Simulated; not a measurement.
A series of runs on Sr2TaGaO6 (I4/m).

```
Sr Ta Ga O
1.0
    -2.78769    2.78769    3.94745
     2.78769   -2.78769    3.94745
     2.78769    2.78769   -3.94745
Sr Ta Ga O
2 1 1 6
Cartesian
  0.0000 2.7877 1.9737
  2.7877 0.0000 1.9737
  0.0000 0.0000 3.9474
  0.0000 0.0000 0.0000
  0.0000 0.0000 1.9729
  0.0000 0.0000 5.9220
  1.4892 1.2974 0.0000
  1.4903 -1.2985 3.9475
  1.2985 1.4903 3.9474
  1.2974 4.0862 0.0000
```

The cell and positions come from the Crystallography Open Database and are kept as given unless a step says otherwise. Spin-orbit coupling is left out unless a run names it.

G0W0 on LDA, 4×4×4 mesh, hard PAW files, bands and screening cutoff raised together. Program: an electronic-structure code.

| run | 1000 / bands | G0W0 gap (eV) |
| --- | --- | --- |
| 2115 bands, 380 eV | 0.4728 | 5.977 |
| 1288 bands, 270 eV | 0.7764 | 5.924 |
| 373 bands, 110 eV | 2.681 | 5.751 |

Fit the values against 1000 / bands by a straight line and predict the withheld run, 781 bands, 190 eV (1000 / bands = 1.28). How good is the prediction?

Least squares: the means are x = 1.31 and y = 5.884 eV; Σ(x − x̄)(y − ȳ) = -0.2818 and Σ(x − x̄)² = 2.865, so the slope is -0.09837.

G0W0: 6.013 −0.0984 x eV, with an r.m.s. residual of 0.010 eV. It predicts 5.887 eV; the run gave 5.855 eV, a miss of −0.032 eV, 14 % of the range of the series.

With all rows in place the slope between neighbours lies between -0.1751 and -0.07399, so the series is no line and its intercept is not to be trusted; the two rows nearest to it give 6.060 eV.

Limits: not at the basis limit; no spin-orbit coupling.

[Paths, hosts, dates, memory and timing lines, banners, echoed tables and standing remarks are left out of the program output.]

Wall times in the study that this comes from, which may hold more runs than are used here (G0W0, LDA, Sr2TaGaO6, 10 atoms, k-mesh 4×4×4, cutoff 1020 eV, contour deformation), all on 1 × NVIDIA H100 80GB HBM3 (shared by up to 3 runs) with 4 threads of AMD EPYC 7R13 (Zen 3), shared host:

| empty bands | screening cutoff | wall time |
| --- | --- | --- |
| 321 | 110 eV | 53 s |
| 729 | 190 eV | 84 s |
| 1236 | 270 eV | 3.2 min |
| 2063 | 380 eV | 8.5 min |

[Logs are printed without paths, hosts, clocks, repeated set-up lines and the standing remarks that a program may print on its own settings, such as how far it seeks lower states.]

[Runs of the session that timed out or met a known fault of the program may be left out.]

[Cells called generated may have been cut or substituted from an entry of the Crystallography Open Database or the Materials Project.]

[Hosts, paths, dates, database ids (printed as entryN), source tags and the programs' standing remarks are cut or masked in the printed files.]
